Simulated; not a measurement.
# Mg_Ca in CaO (Fm-3m), charge 0

One charge state (0) of a substitutional impurity in CaO (Fm-3m), run in a cell of 54 host atoms with 1 Ca taken out and 1 Mg put in.

Method: plane-wave PAW DFT, r2SCAN; relaxation and single points of a defect supercell.

## Step 1: The structure

The cell holds 54 atoms: 26 Ca, 27 O and 1 Mg. Cell: a = 10.173 Å, b = 10.173 Å, c = 10.173 Å, α = 60.0°, β = 60.0°, γ = 60.0°. It derives from CaO (space group Fm-3m). Nearest the centre at fractional (0.667, 0.667, 0.333): Mg51 at 0.00 Å, O28 at 2.40 Å, O44 at 2.40 Å, O32 at 2.40 Å, O34 at 2.40 Å, O46 at 2.40 Å, O50 at 2.40 Å, Ca21 at 3.39 Å.

As a file:

```xyz
54
Lattice="0.0000 7.1931 7.1931 7.1931 0.0000 7.1931 7.1931 7.1931 0.0000" Properties=species:S:1:pos:R:3 pbc="T T T"
Ca    0.0000    0.0000    0.0000
O     2.3977    2.3977    2.3977
Ca    2.3977    2.3977    0.0000
O     4.7954    4.7954    2.3977
Ca    4.7954    4.7954    0.0000
O     7.1931    7.1931    2.3977
Ca    2.3977    0.0000    2.3977
O     4.7954    2.3977    4.7954
Ca    4.7954    2.3977    2.3977
O     7.1931    4.7954    4.7954
Ca    7.1931    4.7954    2.3977
O     9.5908    7.1931    4.7954
Ca    4.7954    0.0000    4.7954
O     7.1931    2.3977    7.1931
Ca    7.1931    2.3977    4.7954
O     9.5908    4.7954    7.1931
Ca    9.5908    4.7954    4.7954
O    11.9885    7.1931    7.1931
Ca    0.0000    2.3977    2.3977
O     2.3977    4.7954    4.7954
Ca    2.3977    4.7954    2.3977
O     4.7954    7.1931    4.7954
Ca    4.7954    7.1931    2.3977
O     7.1931    9.5908    4.7954
Ca    2.3977    2.3977    4.7954
O     4.7954    4.7954    7.1931
Ca    4.7954    4.7954    4.7954
O     7.1931    7.1931    7.1931
Ca    7.1931    7.1931    4.7954
O     9.5908    9.5908    7.1931
Ca    4.7954    2.3977    7.1931
O     7.1931    4.7954    9.5908
Ca    7.1931    4.7954    7.1931
O     9.5908    7.1931    9.5908
Ca    9.5908    7.1931    7.1931
O    11.9885    9.5908    9.5908
Ca    0.0000    4.7954    4.7954
O     2.3977    7.1931    7.1931
Ca    2.3977    7.1931    4.7954
O     4.7954    9.5908    7.1931
Ca    4.7954    9.5908    4.7954
O     7.1931   11.9885    7.1931
Ca    2.3977    4.7954    7.1931
O     4.7954    7.1931    9.5908
Ca    4.7954    7.1931    7.1931
O     7.1931    9.5908    9.5908
Ca    7.1931    9.5908    7.1931
O     9.5908   11.9885    9.5908
Ca    4.7954    4.7954    9.5908
O     7.1931    7.1931   11.9885
Mg    7.1931    7.1931    9.5908
O     9.5908    9.5908   11.9885
Ca    9.5908    9.5908    9.5908
O    11.9885   11.9885   11.9885
```

Screening for the image-charge correction: ε∞ = 3.85, ε0 = 16.67, computed on the host (DFPT, PBEsol, on the r2SCAN cell), and a cell off the functional's own equilibrium shifts the ionic part.

The cell's shortest repeat is 10.2 Å.

## Step 2: Relaxing the atoms, r2SCAN

Random displacements of about 0.05 Å break the site symmetry at the start, so that the relaxation can reach a distorted minimum if there is one. Forces are taken at one point at (¼, ¼, ¼).

Input file q0.relax/input.yaml:

```yaml
crystal:
  lattice:
    - [0.0, 2.39769239, 2.39769239]
    - [2.39769239, 0.0, 2.39769239]
    - [2.39769239, 2.39769239, 0.0]
  atoms:
    - { symbol: Ca, position: [0.0, 0.0, 0.0] }
    - { symbol: O, position: [0.5, 0.5, 0.5] }
  supercell: [3, 3, 3]
  defects: [{ substitution: { at: 50, symbol: Mg } }]
basis:
  ecutwfc: 500
  xc_grid: 2
hamiltonian:
  xc: r2scan
  pseudopotentials: { kind: paw, paw: { folder: soft_1 } }
kpoints:
  mp_grid: { grid: [1, 1, 1], shift: [0.25, 0.25, 0.25] }
scf:
  occupations: { method: fixed }
  max_iter: 60
output:
  forces: true
  charged_corrections: { epsilon: 3.85, static_epsilon: 16.67 }
relax:
  f_tol: 0.02
  max_steps: 80
  random_displacement: { amplitude: 0.05, seed: 6556 }
checkpoint:
  write: "../q0.relax.run"
  compress: false
  write_wavefunctions: true
  write_every: 100000
```

Started as:

```bash
$ dft run input.yaml --threads 4 --pin off --max-ram 7536MiB --backend cpu --events-out ev --progress --plain --runs-dir out
```

Numbers of over 12 decimals in the logs are rounded to 6 here.

What it wrote:

```text
[... repeated set-up lines and file paths are left out, and long positions are rounded to six places ...]
Engine: dft, aarch64-unknown-linux-gnu
Pseudopotentials: kind: paw
Pseudopotential: Ca, paw, valence charge 10, recommended cutoff 500 eV (meta_gga), soft_1/Ca.paw
Pseudopotential: O, paw, valence charge 6, recommended cutoff 500 eV (meta_gga), soft_1/O.paw
Pseudopotential: Mg, paw, valence charge 10, recommended cutoff 500 eV (meta_gga), soft_1/Mg.paw
Functional definition: r2SCAN
  parameter k0 = 0.174
  parameter k1 = 0.065
  parameter a1 = 4.9479
  exchange = r2scan_x(k0 = k0, k1 = k1, a1 = a1)
  correlation = r2scan_c
Crystal: 54 atoms, lattice volume = 744.345 Å³
Basis set: ecut = 500 eV, 18883 PW (Γ), exchange–correlation on 150×150×150 points (8 copies of the dense FFT grid, shifted against one another)
Bands: 270, of which v1, the nominal top of the filled ones, is band 216 counted from 1 (215 counted from 0)
Symmetry: 1 space group operations
k-points: 1
Non-local potential: Ca, projectors of the file, l = 0: 3, l = 1: 2, l = 2: 2
Non-local potential: O, projectors of the file, l = 0: 2, l = 1: 2, l = 2: 1
Non-local potential: Mg, projectors of the file, l = 0: 3, l = 1: 2, l = 2: 1
PAW form: soft (Blöchl's): semilocal exchange-correlation on the pseudo side does not see the compensation charge
PAW frozen core: Ca, regenerated for the run's functional (the file was generated under x = pbe(κ = 0.804, μ = 0.219515), c = pbe(β = 0.066725))
PAW frozen core: O, regenerated for the run's functional (the file was generated under x = pbe(κ = 0.804, μ = 0.219515), c = pbe(β = 0.066725))
PAW frozen core: Mg, regenerated for the run's functional (the file was generated under x = pbe(κ = 0.804, μ = 0.219515), c = pbe(β = 0.066725))
PAW one-centre angular grid: Ca, 302 points (default); XC on 160 Gauss nodes
PAW one-centre angular grid: O, 302 points (default); XC on 160 Gauss nodes
PAW one-centre angular grid: Mg, 302 points (default); XC on 224 Gauss nodes
Initial density: superposition of atomic densities (chi_scale 0.1, normalization cell, long waves kept (reshape's long-wave potential 0.09 eV rms))
Initial wavefunctions: pseudopotential atomic-orbital guess
Functional: x = r2scan, c = r2scan; τ floored in thin density (d = 2e-4 eV/Å³)
SCF iter   1: F=—  HF=-64747.480008 eV  |F-HF|=—  |Δ(HF+E_count)|=         —  Δρ=8.67e-2  dr2=5.14e1  dr2_τ=1.18e0  ethr=3.10e-3  ⟨swp⟩=5.0  Hψ=829  notcnv=0  defer=54
preconditioner: auto → Resta (q_TF=auto, 2.492 Å⁻¹)  ε∞=3.1  [insulator: Δε(μ)=3.325 eV  Ē_g=18.252 eV  n_scr=180 (ndim 8)  ℏωp=26.3 eV  f_vac=0.000  ε∞_Penn≈3.1]
SCF iter   2: F=—  HF=-64742.242477 eV  |F-HF|=—  |Δ(HF+E_count)|=    5.24e0  Δρ=3.59e-2  dr2=1.12e1  dr2_τ=1.54e0  ethr=3.10e-3  ⟨swp⟩=7.0  Hψ=812  notcnv=0  defer=52
SCF iter   3: F=—  HF=-64741.899472 eV  |F-HF|=—  |Δ(HF+E_count)|=   3.43e-1  Δρ=1.78e-2  dr2=2.49e0  dr2_τ=1.78e-1  ethr=2.58e-3  ⟨swp⟩=2.0  Hψ=373  notcnv=0  defer=51
SCF iter   4: F=—  HF=-64742.786771 eV  |F-HF|=—  |Δ(HF+E_count)|=   8.87e-1  Δρ=5.26e-3  dr2=2.19e-1  dr2_τ=1.12e-2  ethr=5.76e-4  ⟨swp⟩=3.0  Hψ=436  notcnv=0  defer=51
SCF iter   5: F=—  HF=-64742.836751 eV  |F-HF|=—  |Δ(HF+E_count)|=   5.00e-2  Δρ=1.44e-3  dr2=1.30e-2  dr2_τ=1.36e-3  ethr=5.07e-5  ⟨swp⟩=6.0  Hψ=441  notcnv=0  defer=52
SCF iter   6: F=—  HF=-64742.836170 eV  |F-HF|=—  |Δ(HF+E_count)|=   5.81e-4  Δρ=4.99e-4  dr2=1.34e-3  dr2_τ=1.99e-4  ethr=3.01e-6  ⟨swp⟩=2.0  Hψ=330  notcnv=0  defer=52
SCF iter   7: F=—  HF=-64742.838073 eV  |F-HF|=—  |Δ(HF+E_count)|=   1.90e-3  Δρ=1.05e-4  dr2=5.03e-5  dr2_τ=8.11e-6  ethr=3.09e-7  ⟨swp⟩=2.0  Hψ=378  notcnv=0  defer=52
SCF iter   8: F=-64742.838112 eV  HF=-64742.838114 eV  |F-HF|=2.55e-6  |Δ(HF+E_count)|=   4.10e-5  Δρ=3.11e-5  dr2=5.35e-6  dr2_τ=6.74e-7  ethr=2.31e-9  ⟨swp⟩=4.0  Hψ=916  notcnv=0
SCF 1 converged in 8 iterations: F = -64742.838112 eV  dr2 = 5.35e-6
  greatest PAW one-centre occupation: 1.000 electrons in one spin orbital (limit 2), on the Mg atom at site 50 (counted from 0), in its partial waves of l = 0
relax step   1: F+E_penalty+E_count = -64742.83811191 eV  Δ(F+E_penalty+E_count) = +0.000e0 eV  max|allowed force component| = 9.369e-1 eV/Å  Δτ_max = 0.0000 Å  (8 SCF iters, dr2 threshold 1.00e-5 eV, accepted)
[... the SCF cycles and remarks between the steps are left out from here to the last step ...]
relax step   2: F+E_penalty+E_count = -64742.63192996 eV  Δ(F+E_penalty+E_count) = +2.062e-1 eV  max|allowed force component| = 1.354e0 eV/Å  Δτ_max = 0.1947 Å  (6 SCF iters, dr2 threshold 5.49e-5 eV, rejected (line search))
relax step   3: F+E_penalty+E_count = -64743.55425699 eV  Δ(F+E_penalty+E_count) = -7.161e-1 eV  max|allowed force component| = 3.096e-1 eV/Å  Δτ_max = 0.0951 Å  (9 SCF iters, accepted)
relax step   4: F+E_penalty+E_count = -64743.66851074 eV  Δ(F+E_penalty+E_count) = -1.143e-1 eV  max|allowed force component| = 8.321e-3 eV/Å  Δτ_max = 0.0489 Å  (6 SCF iters, dr2 threshold 5.99e-6 eV, accepted)
iter 1 solved again at ethr=7.26e-10 eV; its pass at ethr=3.10e-3 eV (dr2=3.14e-6 eV) is discarded
SCF iter   1: F=—  HF=-64743.668510 eV  |F-HF|=—  |Δ(HF+E_count)|=         —  Δρ=2.68e-5  dr2=3.14e-6  dr2_τ=4.75e-7  ethr=7.26e-10  ⟨swp⟩=1.0  Hψ=656  notcnv=0  defer=48
SCF iter   2: F=—  HF=-64743.668511 eV  |F-HF|=—  |Δ(HF+E_count)|=   8.34e-7  Δρ=1.29e-5  dr2=6.92e-7  dr2_τ=1.50e-7  ethr=7.26e-10  ⟨swp⟩=2.0  Hψ=330  notcnv=0  defer=48
SCF iter   3: F=—  HF=-64743.668512 eV  |F-HF|=—  |Δ(HF+E_count)|=   4.64e-7  Δρ=7.01e-6  dr2=2.26e-7  dr2_τ=3.11e-8  ethr=1.60e-10  ⟨swp⟩=2.0  Hψ=303  notcnv=0  defer=48
SCF iter   4: F=-64743.668512 eV  HF=-64743.668512 eV  |F-HF|=5.75e-10  |Δ(HF+E_count)|=   2.36e-7  Δρ=7.34e-7  dr2=3.69e-9  dr2_τ=5.81e-10  ethr=2.31e-11  ⟨swp⟩=3.0  Hψ=706  notcnv=0
SCF 5 converged in 4 iterations: F = -64743.668512 eV  dr2 = 3.69e-9
relax step   5: F+E_penalty+E_count = -64743.66851186 eV  Δ(F+E_penalty+E_count) = -1.117e-6 eV  max|allowed force component| = 8.476e-3 eV/Å  Δτ_max = 0.0000 Å  (4 SCF iters, accepted)
NSCF: frozen V_eff on 1 k-points
the band table was solved once a step of the walk had ended and its energy, with any forces and stress, was formed, with the checks that follow a solve (1230 applications of the Hamiltonian). They found nothing against the state; [...]
iter 1 solved again at ethr=1.00e-12 eV; its pass at ethr=3.10e-3 eV (dr2=3.70e-9 eV) is discarded
SCF iter   1: F=—  HF=-64743.668512 eV  |F-HF|=—  |Δ(HF+E_count)|=         —  Δρ=7.35e-7  dr2=3.70e-9  dr2_τ=5.84e-10  ethr=1.00e-12  ⟨swp⟩=2.0  Hψ=950  notcnv=0
SCF iter   2: F=-64743.668512 eV  HF=-64743.668512 eV  |F-HF|=1.31e-10  |Δ(HF+E_count)|=  1.82e-10  Δρ=3.71e-7  dr2=1.11e-9  dr2_τ=8.36e-11  ethr=1.00e-12  ⟨swp⟩=2.0  Hψ=490  notcnv=0
SCF 6 converged in 2 iterations: F = -64743.668512 eV  dr2 = 1.11e-9
NSCF: frozen V_eff on 1 k-points
the band table was solved once a step of the walk had ended and its energy, with any forces and stress, was formed, with the checks that follow a solve (860 applications of the Hamiltonian). They found nothing against the state; [...]
SCF converged after 2 iterations
Free energy (F): -64743.668512 eV
Harris-Foulkes:  -64743.668512 eV  (|F-HF|=1.31e-10)
Internal energy: -64743.668512 eV  (E = F + TS)
E sigma→0 (E₀):  -64743.668512 eV
Fermi energy:    7.230303 eV
--- Per-component energies (eV) ---
  E_band       = -3312.779995
  E_kinetic    = 11329.749491
  E_local      = -25052.922053  (includes V_loc(G=0)·N_el)
  E_nonlocal   = 3919.874177
  E_hartree    = 8328.606089
  E_xc         = -5300.191230
  E_vxc        = -7549.303238  (∫ρ·V_xc dr)
  E_paw        = -27400.100377  (= ΣΔE_a)
  E_vpaw       = -3081.961722  (= ΣTr[D̂ρ^β])
  E_aug_tail   = 0.007167  (compensation charges beyond the density's cutoff)
  E_vtau       = 464.563885  (kinetic-family band-sum trace: ∫τ·v_τ [+ j·A + Jᵃ·Aᵃ] dr)
  E_ewald      = -30562.065854
  E_core_change = -6.625922  (= ΣΔE_core)
  E_smearing   = -0.000000  (= −TS)
  E_closure    = 0.000000  (closes the sum)
  Σ components = -64743.668512   (vs F -64743.668512, Δ=0.00e0)
--- Forces (eV/Å), atoms counted from 1 ---
  atom   1  Ca     0.00237020    -0.00161486    -0.00173213
  atom   2  O      0.00300502     0.00004663     0.00005466
  [... 25 atoms left out ...]
  atom  28  O     -0.00065410    -0.00055984    -0.00570974
  [... 3 atoms left out ...]
  atom  32  O      0.00190151    -0.00912988     0.00049209
  atom  33  Ca     0.00073939     0.00347239     0.00427982
  atom  34  O      0.00199577     0.00054824    -0.00082098
  atom  35  Ca    -0.00016976    -0.00114123     0.00059911
  [... 8 atoms left out ...]
  atom  44  O     -0.00211379    -0.00004612     0.00163454
  atom  45  Ca     0.00167550    -0.00340132     0.00133853
  atom  46  O     -0.00097850    -0.00601057     0.00032038
  [... 3 atoms left out ...]
  atom  50  O     -0.00119658    -0.00129822    -0.00294852
  atom  51  Mg     0.00280627     0.00714413     0.00624062
  [... 3 atoms left out ...]
  max |Σ_I F_I| component: 6.77e-2 eV/Å
--- Band table (eV) ---
  k-point 0: bands = ["-68.7307", "-33.8317", "-33.8310", "-33.8309", [... 262 left out ...] "15.7085", "15.7296", "15.7300", "15.7464"]
--- Relaxed structure (5 steps of the walk, 4 accepted, 0 SCFs on fresh bases) ---
  F+E_penalty+E_count = -64743.66851186 eV   max|allowed force component| = 8.476e-3 eV/Å
  atoms:
    - { symbol: Ca, position: [-0.001057, 3.586666709289217e-5, 0.000668] }
    - { symbol: O, position: [0.165882, 0.166959, 0.166470] }
    [... 25 atoms left out ...]
    - { symbol: O, position: [0.506031, 0.507217, 0.493563] }
    [... 3 atoms left out ...]
    - { symbol: O, position: [0.506141, 0.826634, 0.174079] }
    - { symbol: Ca, position: [0.335041, 0.666974, 0.333781] }
    - { symbol: O, position: [0.505856, 0.827005, 0.493725] }
    - { symbol: Ca, position: [0.335150, 0.667030, 0.664446] }
    [... 8 atoms left out ...]
    - { symbol: O, position: [0.825698, 0.507085, 0.173907] }
    - { symbol: Ca, position: [0.665858, 0.336301, 0.333771] }
    - { symbol: O, position: [0.826029, 0.506793, 0.494016] }
    [... 3 atoms left out ...]
    - { symbol: O, position: [0.825958, 0.827120, 0.173697] }
    - { symbol: Mg, position: [0.665227, 0.667029, 0.333646] }
    [... 3 atoms left out ...]
```

It took 90 s on 4 threads of Arm Neoverse V1, shared host; peak memory 1.9 GiB.

The steps of the relaxation:

| step | energy less that of the first step (eV) | largest force component (eV/Å) |
| --- | --- | --- |
| 1 | 0.0000 | 0.9369 |
| 2 | 0.2062 | 1.3543 |
| 3 | -0.7161 | 0.3096 |
| 4 | -0.8304 | 0.0083 |
| 5 | -0.8304 | 0.0085 |

Relaxation step 2 was tried and not accepted.

The atoms that moved most (Å, from the sites as typed, ahead of the random displacement, the mean shift of all atoms taken out):

| atom | dx | dy | dz | length |
| --- | --- | --- | --- | --- |
| O32 | 0.000 | 0.100 | -0.001 | 0.100 |
| O28 | 0.000 | 0.000 | 0.099 | 0.099 |
| O44 | 0.097 | 0.000 | 0.000 | 0.097 |
| O34 | -0.096 | 0.000 | 0.000 | 0.096 |
| O50 | 0.000 | 0.000 | -0.094 | 0.094 |
| O46 | 0.000 | -0.093 | 0.000 | 0.093 |
| Ca15 | 0.000 | -0.020 | -0.020 | 0.028 |
| Ca53 | -0.020 | -0.020 | 0.000 | 0.028 |

The largest force component ends at 0.0085 eV/Å, within the tolerance of 0.02 eV/Å. The energy fell by 0.83 eV, counted from the randomly displaced start.

Neighbours of Mg51 at the end:

| atom | distance (Å) |
| --- | --- |
| O32 | 2.292 |
| O28 | 2.295 |
| O44 | 2.300 |
| O34 | 2.302 |
| O50 | 2.308 |
| O46 | 2.310 |
| Ca33 | 3.358 |
| Ca49 | 3.360 |
| Ca45 | 3.361 |
| Ca21 | 3.361 |
| Ca35 | 3.361 |
| Ca37 | 3.363 |
| Ca47 | 3.365 |
| Ca13 | 3.366 |
| Ca9 | 3.367 |
| Ca39 | 3.367 |

(Continued in part 2 of 2.)

[Logs are printed without paths, hosts, clocks, repeated set-up lines and the standing remarks that a program may print on its own settings, such as how far it seeks lower states.]

[Hosts, paths, dates, database ids (printed as entryN), source tags and the programs' standing remarks are cut or masked in the printed files.]

[A defect's name tells the site on which it was built; relaxed atoms can leave that site.]

[For some hosts the program warned that the k-mesh of the response run may be too coarse for force constants and the static dielectric constant; such warnings are not shown here.]
